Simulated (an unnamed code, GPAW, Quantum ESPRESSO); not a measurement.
# Trilayer ABC graphene: surface electronic structure, part 4 of 7

Aim: the bands that angle-resolved photoemission would see on trilayer ABC graphene, and the vacuum level.

What experiments report for this system:
- Work function, 3 ML region: 4.45 eV (threshold X-PEEM, erfc fit, Schottky corrected; furnace (CCS) grown on 6H-SiC(000-1), 3 ML region; local micron-scale region on SiC; graphene electron-doped by interface charge transfer; Schottky-corrected threshold). “Microscopic correlation between chemical and electronic states in epitaxial graphene on SiC(000-1)”, 2011, arxiv:1104.1359.

unnamed code, Quantum ESPRESSO 7.5 and GPAW 26.7.0; DFT, PBEsol, plane-wave PAW, default files, scalar-relativistic (the session's first sound run).

So far, work function, upper face (eV): step 3 (relaxation, PBEsol) 4.32; step 4 (bands by layer, PBEsol) 4.32; step 5 (with LDA) 4.54.

### Step 7. Quantum ESPRESSO: planar potential

Level of this step: DFT, PBEsol, plane waves, ultrasoft GBRV pseudopotentials, scalar-relativistic (Quantum ESPRESSO).

pp.x writes the bare plus Hartree potential and average.x takes its planar mean, whose flat part in the vacuum is the vacuum level.

Contents of pp.in:

```
&inputpp
  prefix = 'pes'
  outdir = './tmp'
  filplot = 'v.dat'
  plot_num = 11
/
```

Contents of average.in:

```
1
v.dat
1.0
400
3
3.779
```

On the command line:

```console
OMP_NUM_THREADS=1 pp.x -in pp.in > pp.out
OMP_NUM_THREADS=1 average.x < average.in > average.out
```

What it wrote:

```text
[banner, memory and clock lines left out]
Program POST-PROC v.7.5 starts

          URL

     ./tmp/pes.save/

     IMPORTANT: XC functional enforced from input :
     Exchange-correlation= PBESOL
                           (   1   4  10   8   0   0   0)
     Any further DFT definition will be discarded
     Please, verify this is what you really want

     G-vector sticks info

     negative rho (up, down):  1.268E-04 0.000E+00

     Calling punch_plot, plot_num =  11
     Writing data to file  v.dat
     Message from routine chdens:
     namelist plot not found or invalid, exiting
```

Hardware: 1 MPI rank of Intel Xeon Platinum 8488C (Sapphire Rapids), shared host.

This step gave:

| Property | Result |
| --- | --- |
| work function, upper face | 4.323 eV |
| work function, lower face | 4.323 eV |

From the Fermi level. The planar mean, electrostatic potential by z:

z (Å), planar mean, electrostatic potential (eV) and a bar from the least value:
```
      0.0        4.3 ##############################
      0.5        4.3 ##############################
      1.0        4.3 ##############################
      1.5        4.3 ##############################
      2.0        4.3 ##############################
      2.5        4.3 ##############################
      3.0        4.3 ##############################
      3.5        4.3 ##############################
      4.0        4.3 ##############################
      4.5        4.3 ##############################
      5.0        4.3 ##############################
      5.5        4.3 ##############################
      6.0        3.9 ##############################
      6.5        1.9 ############################
      7.0       -9.1 ##################
      7.5      -28.8 
      8.0       -9.1 ##################
      8.5        1.9 ############################
      9.0        3.9 ##############################
      9.5        3.9 ##############################
     10.0        2.0 ############################
     10.5       -8.9 ##################
     11.0      -28.8 
     11.5       -9.2 ##################
     12.0        1.9 ############################
     12.5        3.9 ##############################
     13.0        3.9 ##############################
     13.5        2.0 ############################
     14.0       -8.8 ##################
     14.5      -28.8 
     15.0       -9.4 ##################
     15.5        1.9 ############################
     16.0        3.9 ##############################
     16.5        4.3 ##############################
     17.0        4.3 ##############################
     17.5        4.3 ##############################
     18.0        4.3 ##############################
     18.5        4.3 ##############################
     19.0        4.3 ##############################
     19.5        4.3 ##############################
     20.0        4.3 ##############################
     20.5        4.3 ##############################
     21.0        4.3 ##############################
     21.5        4.3 ##############################
```

### Step 8. Projected DOS and spectra

projwfc.x splits the states by atom and shell, which the spectra need, since each shell has its own cross section.

Contents of projwfc.in:

```
&projwfc
  prefix = 'pes'
  outdir = './tmp'
  filpdos = 'pes'
  ngauss = 0
  degauss = 0.01102
  DeltaE = 0.05
  Emin = -29.13
  Emax = 12.87
/
```

On the command line:

```console
OMP_NUM_THREADS=1 mpirun -n 4 projwfc.x -in projwfc.in > projwfc.out
```

What it wrote:

```text
[banner, memory and clock lines left out]
Program PROJWFC v.7.5 starts

          URL

     ./tmp/pes.save/

     IMPORTANT: XC functional enforced from input :
     Exchange-correlation= PBESOL
                           (   1   4  10   8   0   0   0)
     Any further DFT definition will be discarded
     Please, verify this is what you really want

     negative rho (up, down):  1.268E-04 0.000E+00

     Gaussian broadening (read from input): ngauss,degauss=   0    0.011020

     Calling projwave ....
     one sub-group per band group will be used

     linear algebra parallelized on   4 procs

  Problem Sizes
  natomwfc =           24
  nx       =           12
  nbnd     =           20
  nkstot   =          164
  npwx     =          927
  nkb      =           48

     Atomic states used for projection
     (read from pseudopotential files):

     state #   1: atom   1 (C  ), wfc  1 (l=0 m= 1)
     state #   2: atom   1 (C  ), wfc  2 (l=1 m= 1)
     state #   3: atom   1 (C  ), wfc  2 (l=1 m= 2)
     state #   4: atom   1 (C  ), wfc  2 (l=1 m= 3)
     state #   5: atom   2 (C  ), wfc  1 (l=0 m= 1)
     state #   6: atom   2 (C  ), wfc  2 (l=1 m= 1)
     state #   7: atom   2 (C  ), wfc  2 (l=1 m= 2)
     state #   8: atom   2 (C  ), wfc  2 (l=1 m= 3)
     state #   9: atom   3 (C  ), wfc  1 (l=0 m= 1)
     state #  10: atom   3 (C  ), wfc  2 (l=1 m= 1)
     state #  11: atom   3 (C  ), wfc  2 (l=1 m= 2)
     state #  12: atom   3 (C  ), wfc  2 (l=1 m= 3)
     state #  13: atom   4 (C  ), wfc  1 (l=0 m= 1)
     state #  14: atom   4 (C  ), wfc  2 (l=1 m= 1)
     state #  15: atom   4 (C  ), wfc  2 (l=1 m= 2)
     state #  16: atom   4 (C  ), wfc  2 (l=1 m= 3)
     state #  17: atom   5 (C  ), wfc  1 (l=0 m= 1)
     state #  18: atom   5 (C  ), wfc  2 (l=1 m= 1)
     state #  19: atom   5 (C  ), wfc  2 (l=1 m= 2)
     state #  20: atom   5 (C  ), wfc  2 (l=1 m= 3)
     state #  21: atom   6 (C  ), wfc  1 (l=0 m= 1)
     state #  22: atom   6 (C  ), wfc  2 (l=1 m= 1)
     state #  23: atom   6 (C  ), wfc  2 (l=1 m= 2)
     state #  24: atom   6 (C  ), wfc  2 (l=1 m= 3)

 k =   0.0000000000  0.0000000000  0.0000000000
==== e(   1) =   -18.75927 eV ====
     psi = 0.242*[#   9]+0.242*[#  13]+0.124*[#   1]+0.124*[#   5]+0.124*[#  17]
          +0.124*[#  21]
    |psi|^2 = 0.981
==== e(   2) =   -18.68410 eV ====
     psi = 0.246*[#   1]+0.246*[#   5]+0.246*[#  17]+0.246*[#  21]+0.002*[#  10]
          +0.002*[#  14]
    |psi|^2 = 0.985
==== e(   3) =   -18.60468 eV ====
     psi = 0.249*[#   9]+0.249*[#  13]+0.122*[#   1]+0.122*[#   5]+0.122*[#  17]
          +0.122*[#  21]
    |psi|^2 = 0.989
==== e(   4) =    -7.39829 eV ====
     psi = 0.243*[#  10]+0.243*[#  14]+0.117*[#   6]+0.117*[#  18]+0.116*[#   2]
          +0.116*[#  22]
    |psi|^2 = 0.954
==== e(   5) =    -6.86127 eV ====
     psi = 0.239*[#   6]+0.239*[#  18]+0.238*[#   2]+0.238*[#  22]+0.002*[#   9]
          +0.002*[#  13]
    |psi|^2 = 0.958
==== e(   6) =    -6.26917 eV ====
     psi = 0.241*[#  10]+0.241*[#  14]+0.123*[#   2]+0.123*[#  22]+0.123*[#   6]
          +0.123*[#  18]
    |psi|^2 = 0.977
==== e(   7) =    -2.11727 eV ====
     psi = 0.135*[#  20]+0.134*[#  24]+0.132*[#   8]+0.132*[#   4]+0.107*[#  12]
          +0.107*[#  16]+0.045*[#  19]+0.045*[#  23]+0.044*[#   7]+0.044*[#   3]
          +0.036*[#  11]+0.036*[#  15]
    |psi|^2 = 0.997
==== e(   8) =    -2.11562 eV ====
     psi = 0.127*[#  19]+0.127*[#   7]+0.127*[#  23]+0.127*[#   3]+0.120*[#  11]
          +0.120*[#  15]+0.042*[#  20]+0.042*[#   8]+0.042*[#  24]+0.042*[#   4]
          +0.040*[#  12]+0.040*[#  16]
    |psi|^2 = 0.997
==== e(   9) =    -2.11497 eV ====
     psi = 0.188*[#   8]+0.188*[#   4]+0.186*[#  20]+0.186*[#  24]+0.063*[#   3]
          +0.063*[#   7]+0.062*[#  19]+0.062*[#  23]
    |psi|^2 = 0.997
==== e(  10) =    -2.11264 eV ====
     psi = 0.187*[#   7]+0.187*[#   3]+0.187*[#  19]+0.187*[#  23]+0.062*[#   4]
          +0.062*[#   8]+0.062*[#  20]+0.062*[#  24]
    |psi|^2 = 0.997
==== e(  11) =    -2.10900 eV ====
     psi = 0.266*[#  12]+0.266*[#  16]+0.089*[#  11]+0.089*[#  15]+0.054*[#   4]
          +0.054*[#   8]+0.054*[#  24]+0.053*[#  20]+0.018*[#   3]+0.018*[#   7]
          +0.018*[#  19]+0.018*[#  23]
    |psi|^2 = 0.997
==== e(  12) =    -2.10593 eV ====
     psi = 0.254*[#  11]+0.254*[#  15]+0.085*[#  12]+0.085*[#  16]+0.060*[#   3]
          +0.060*[#  23]+0.060*[#   7]+0.060*[#  19]+0.020*[#   4]+0.020*[#   8]
          +0.020*[#  20]+0.020*[#  24]
    |psi|^2 = 0.997
==== e(  13) =     4.30397 eV ====
     psi = 0.002*[#   1]+0.002*[#   5]+0.002*[#  17]+0.002*[#  21]+0.001*[#   9]
          +0.001*[#  13]+0.001*[#   2]
    |psi|^2 = 0.013
==== e(  14) =     4.61594 eV ====
     psi = 0.003*[#   2]+0.003*[#   6]+0.003*[#  18]+0.003*[#  22]+0.001*[#  10]
          +0.001*[#  14]
    |psi|^2 = 0.019
==== e(  15) =     5.18957 eV ====
     psi = 0.001*[#   9]+0.001*[#  13]
    |psi|^2 = 0.006
==== e(  16) =     6.24869 eV ====
     psi = 0.006*[#   6]+0.006*[#  18]+0.005*[#   2]+0.005*[#  22]+0.002*[#   9]
          +0.002*[#  13]
    |psi|^2 = 0.025
[...]
psi = 0.002*[#  10]+0.002*[#  14]
[...]
psi = 0.007*[#  10]+0.007*[#  14]+0.004*[#   2]+0.004*[#   6]+0.004*[#  18]
          +0.004*[#  22]
[...]
psi = 0.002*[#   2]+0.002*[#   6]+0.002*[#  18]+0.002*[#  22]
[...]
+0.003*[#  23]+0.002*[#   3]+0.002*[#   7]+0.001*[#  20]+0.001*[#  24]

[...]
k =   0.0000000000  0.0641481109  0.0000000000
[...]
+0.120*[#  21]+0.007*[#  12]+0.007*[#  16]+0.003*[#   4]+0.003*[#   8]
          +0.003*[#  20]+0.003*[#  24]
[...]
+0.007*[#   8]+0.007*[#  20]+0.007*[#  24]+0.001*[#  10]+0.001*[#  14]

[...]
+0.119*[#  21]+0.006*[#  12]+0.006*[#  16]+0.003*[#   4]+0.003*[#   8]
          +0.003*[#  20]+0.003*[#  24]
[...]
+0.117*[#  22]
[...]
+0.002*[#  13]
[...]
+0.123*[#  18]
[...]
+0.159*[#   4]+0.003*[#   9]+0.003*[#  13]+0.002*[#   1]+0.002*[#   5]
          +0.002*[#  17]+0.002*[#  21]
[...]
+0.004*[#   5]+0.004*[#  17]+0.004*[#  21]
[...]
+0.086*[#  24]+0.005*[#   9]+0.005*[#  13]+0.001*[#   1]+0.001*[#   5]
          +0.001*[#  17]+0.001*[#  21]
[...]
+0.162*[#   3]
[...]
psi = 0.250*[#   7]+0.249*[#   3]+0.249*[#  19]+0.249*[#  23]
[...]
+0.086*[#  19]
[...]
psi = 0.249*[#   6]+0.249*[#  18]+0.249*[#   2]+0.249*[#  22]
[...]
psi = 0.236*[#   2]+0.236*[#  22]+0.234*[#   6]+0.234*[#  18]
[...]
k =   0.0000000000  0.5131848874  0.0000000000
[...]
psi = 0.249*[#   7]+0.249*[#   3]+0.249*[#  19]+0.249*[#  23]
[...]
psi = 0.250*[#   6]+0.250*[#  18]+0.248*[#   2]+0.248*[#  22]
[...]
k =   0.0000000000 -0.5773329983  0.0000000000
[...]
psi = 0.249*[#   3]+0.249*[#   7]+0.249*[#  19]+0.249*[#  23]
[...]
k =   0.0555555556 -0.0320711768  0.0000000000
[...]
+0.003*[#  19]+0.003*[#  23]+0.002*[#  12]+0.002*[#  16]
[...]
+0.002*[#  20]+0.002*[#  24]+0.001*[#  10]+0.001*[#  14]
[...]
+0.002*[#  19]+0.002*[#  23]+0.002*[#  12]+0.002*[#  16]
[...]
+0.001*[#   2]+0.001*[#   5]+0.001*[#  17]+0.001*[#  21]
[...]
psi = 0.002*[#  10]+0.002*[#  14]
[...]
k =   0.0555555556  0.0320769341  0.0000000000
[...]
+0.003*[#  19]+0.003*[#  23]+0.002*[#  12]+0.002*[#  16]
[...]
+0.002*[#  20]+0.002*[#  24]+0.001*[#  10]+0.001*[#  14]
[...]
+0.002*[#  19]+0.002*[#  23]+0.002*[#  12]+0.002*[#  16]
[...]
+0.001*[#   2]+0.001*[#   5]+0.001*[#  17]+0.001*[#  21]
[...]
psi = 0.002*[#  10]+0.002*[#  14]
[...]
+0.001*[#   4]+0.001*[#   8]+0.001*[#  20]+0.001*[#  24]
[...]
k =   0.0555555556  0.0962250450  0.0000000000
[...]
+0.005*[#  19]+0.005*[#  23]+0.001*[#  10]+0.001*[#  14]
[...]
+0.020*[#   8]+0.020*[#  20]+0.001*[#   9]+0.001*[#  13]
[...]
psi = 0.002*[#  12]+0.002*[#  16]
[...]
psi = 0.002*[#  10]+0.002*[#  14]
[...]
+0.001*[#   4]+0.001*[#   8]+0.001*[#  20]+0.001*[#  24]
[...]
k =   0.0555555556  0.1603731559  0.0000000000
[...]
k =   0.0555555556  0.2245212669  0.0000000000
[...]
psi = 0.244*[#   6]+0.244*[#  18]+0.244*[#   2]+0.244*[#  22]
[...]
psi = 0.001*[#  10]+0.001*[#  14]
[...]
k =   0.0555555556  0.2886693778  0.0000000000
[...]
psi = 0.246*[#   6]+0.246*[#  18]+0.246*[#   2]+0.246*[#  22]
[...]
k =   0.0555555556  0.3528174887  0.0000000000
[...]
psi = 0.248*[#   6]+0.248*[#  18]+0.247*[#   2]+0.247*[#  22]
[...]
psi = 0.233*[#   2]+0.233*[#  22]+0.233*[#   6]+0.233*[#  18]
[...]
k =   0.0555555556  0.4169655996  0.0000000000
[...]
+0.033*[#   5]+0.033*[#  17]+0.001*[#  11]+0.001*[#  15]
[...]
+0.002*[#  17]+0.002*[#  21]+0.001*[#  12]+0.001*[#  16]
[...]
psi = 0.249*[#   6]+0.249*[#  18]+0.248*[#   2]+0.248*[#  22]
[...]
psi = 0.236*[#   2]+0.236*[#  22]+0.235*[#   6]+0.235*[#  18]
[...]
k =   0.0555555556  0.4811137105  0.0000000000
[...]
+0.056*[#   8]+0.056*[#  20]+0.002*[#  11]+0.002*[#  15]
[...]
+0.053*[#   4]+0.053*[#  24]+0.002*[#  11]+0.002*[#  15]
[...]
psi = 0.249*[#   6]+0.249*[#  18]+0.249*[#   2]+0.249*[#  22]
[...]
k =   0.0555555556 -0.6094041751  0.0000000000
[...]
+0.049*[#   4]+0.049*[#  24]+0.002*[#  11]+0.002*[#  15]
[...]
k =   0.0555555556 -0.5452560642  0.0000000000
[...]
+0.049*[#   4]+0.049*[#  24]+0.002*[#  11]+0.002*[#  15]
[...]
k =   0.0555555556 -0.4811079532  0.0000000000
[...]
+0.056*[#   8]+0.056*[#  20]+0.002*[#  11]+0.002*[#  15]
[...]
+0.053*[#   4]+0.053*[#  24]+0.002*[#  11]+0.002*[#  15]
[...]
psi = 0.249*[#   6]+0.249*[#  18]+0.249*[#   2]+0.249*[#  22]
[...]
[... cut ...]
[...]
k =   0.4444444444 -0.8339024128  0.0000000000
[...]
psi = 0.001*[#  10]+0.001*[#  14]+0.001*[#   3]
[...]
k =   0.4444444444 -0.7697543018  0.0000000000
[...]
+0.004*[#  14]
[...]
+0.085*[#  18]
[...]
+0.021*[#  20]+0.021*[#  24]
[...]
k =   0.4444444444 -0.7056061909  0.0000000000
[...]
+0.014*[#  20]+0.014*[#  24]
[...]
+0.065*[#  20]+0.065*[#  24]
[...]
+0.021*[#  17]+0.021*[#  21]
[...]
+0.010*[#  21]+0.010*[#   5]+0.010*[#  17]
[...]
+0.107*[#  22]
[...]
+0.003*[#  14]
[...]
+0.113*[#  18]
[...]
+0.107*[#  22]
[...]
+0.013*[#  14]
[...]
+0.117*[#  18]
[...]
+0.014*[#  24]+0.013*[#   8]+0.013*[#  20]
[...]
+0.028*[#   4]+0.028*[#  24]
[...]
+0.017*[#  20]+0.016*[#   4]+0.016*[#  24]
[...]
+0.001*[#   1]+0.001*[#  21]+0.001*[#   7]
    |psi|^2 = 0.037
==== e(  20) =    11.99153 eV ====
     psi = 0.006*[#   5]+0.006*[#  17]+0.003*[#  10]+0.003*[#  14]+0.002*[#   4]
[...]
+0.001*[#  19]+0.001*[#  21]
    |psi|^2 = 0.037

 k =   0.4444444444 -0.6414580800  0.0000000000
==== e(   1) =   -13.41425 eV ====
     psi = 0.119*[#   9]+0.119*[#  13]+0.112*[#  11]+0.112*[#  15]+0.063*[#   5]
[...]
+0.005*[#  24]+0.004*[#   8]+0.004*[#  20]
    |psi|^2 = 0.987
==== e(   2) =   -13.36676 eV ====
     psi = 0.124*[#   5]+0.124*[#  17]+0.124*[#   1]+0.124*[#  21]+0.115*[#   3]
[...]
+0.009*[#  20]+0.009*[#  24]
    |psi|^2 = 0.989
==== e(   3) =   -13.31557 eV ====
     psi = 0.128*[#   9]+0.128*[#  13]+0.117*[#  11]+0.117*[#  15]+0.061*[#   1]
[...]
+0.055*[#   3]+0.055*[#  23]+0.009*[#  12]+0.009*[#  16]+0.005*[#   8]
          +0.005*[#  20]+0.004*[#   4]+0.004*[#  24]
    |psi|^2 = 0.991
==== e(   4) =   -10.93700 eV ====
     psi = 0.094*[#  11]+0.094*[#  15]+0.078*[#   9]+0.078*[#  13]+0.065*[#  12]
          +0.065*[#  16]+0.051*[#   7]+0.051*[#  19]+0.051*[#   3]+0.051*[#  23]
          +0.043*[#   5]+0.043*[#  17]+0.042*[#   1]+0.042*[#  21]+0.036*[#   4]
          +0.036*[#  24]+0.035*[#   8]+0.035*[#  20]
    |psi|^2 = 0.990
==== e(   5) =   -10.90403 eV ====
     psi = 0.097*[#   7]+0.097*[#  19]+0.097*[#   3]+0.097*[#  23]+0.082*[#   1]
          +0.082*[#   5]+0.082*[#  21]+0.082*[#  17]+0.068*[#   4]+0.068*[#   8]
          +0.068*[#  20]+0.068*[#  24]
    |psi|^2 = 0.991
==== e(   6) =   -10.86727 eV ====
     psi = 0.101*[#  11]+0.101*[#  15]+0.087*[#   9]+0.087*[#  13]+0.071*[#  12]
          +0.071*[#  16]+0.046*[#   3]+0.046*[#  23]+0.046*[#   7]+0.046*[#  19]
          +0.040*[#   1]+0.040*[#  21]+0.039*[#   5]+0.039*[#  17]+0.033*[#   8]
          +0.033*[#  20]+0.032*[#   4]+0.032*[#  24]
    |psi|^2 = 0.992
==== e(   7) =    -8.34249 eV ====
     psi = 0.155*[#  12]+0.155*[#  16]+0.089*[#  24]+0.089*[#   4]+0.088*[#  20]
          +0.088*[#   8]+0.054*[#  11]+0.054*[#  15]+0.031*[#   7]+0.031*[#  19]
          +0.031*[#   3]+0.031*[#  23]+0.022*[#   9]+0.022*[#  13]+0.013*[#   5]
          +0.013*[#  17]+0.012*[#   1]+0.012*[#
```

Hardware: 4 MPI ranks.

Numbers from this step:

```
DOS at the Fermi level : 0.0974 states/eV/cell
```

Simulated valence spectra by photon energy, shown to 13 eV, since a deeper line would dwarf them at some energies; the 100 % can be that line's tail at the edge; this run's widths, added to any smearing of the DOS itself: Gaussian 0.35 eV, Lorentzian 0.2 eV. Table of intensity by binding energy, zero at the Fermi level; values in % of the maximum within 13 eV:

```csv
binding energy (eV),21.2 eV,100 eV,900 eV,1486.7 eV,8047.8 eV
-1.0,0.670,0.705,0.352,0.305,0.254
-0.5,0.993,1.01,0.430,0.360,0.282
0.0,2.83,2.69,0.775,0.567,0.337
0.5,6.86,6.30,1.51,0.997,0.432
1.0,14.3,13.2,2.84,1.77,0.586
1.5,22.6,20.6,4.34,2.64,0.768
2.0,37.6,34.2,7.01,4.19,1.07
2.5,45.9,41.9,8.58,5.13,1.34
3.0,53.8,48.9,10.5,6.43,1.99
3.5,56.8,52.3,12.3,8.04,3.38
4.0,65.9,61.3,16.8,11.9,6.61
4.5,62.3,59.0,18.3,13.8,8.81
5.0,65.4,62.6,21.6,16.9,11.8
5.5,75.9,73.8,28.3,23.0,17.1
6.0,89.7,88.6,37.6,31.4,24.5
6.5,99.5,98.8,43.5,36.6,29.1
7.0,79.8,83.4,46.9,41.7,36.0
7.5,61.4,68.1,47.7,44.0,39.9
8.0,57.7,68.5,58.6,55.5,52.0
8.5,33.2,42.3,41.9,40.3,38.5
9.0,41.8,56.0,61.0,59.2,57.2
9.5,35.5,51.6,63.2,62.0,60.6
10.0,32.3,47.5,58.8,57.6,56.4
10.5,28.6,47.2,65.7,65.0,64.2
11.0,20.5,45.9,71.2,70.9,70.6
11.5,-,51.2,82.7,82.6,82.5
12.0,-,57.5,95.9,96.0,96.0
12.5,-,59.3,96.7,96.6,96.5
```

[end of part 4 of 7]

[Logs are printed without paths, hosts, clocks, repeated set-up lines and the standing remarks that a program may print on its own settings, such as how far it seeks lower states.]

[Hosts, paths, dates, database ids (printed as entryN), source tags and the programs' standing remarks are cut or masked in the printed files.]

[Maps of the electrostatic potential energy from the unnamed code leave out the sawtooth potential of an applied field or a dipole correction, so their vacuum need not be flat; work functions include it.]
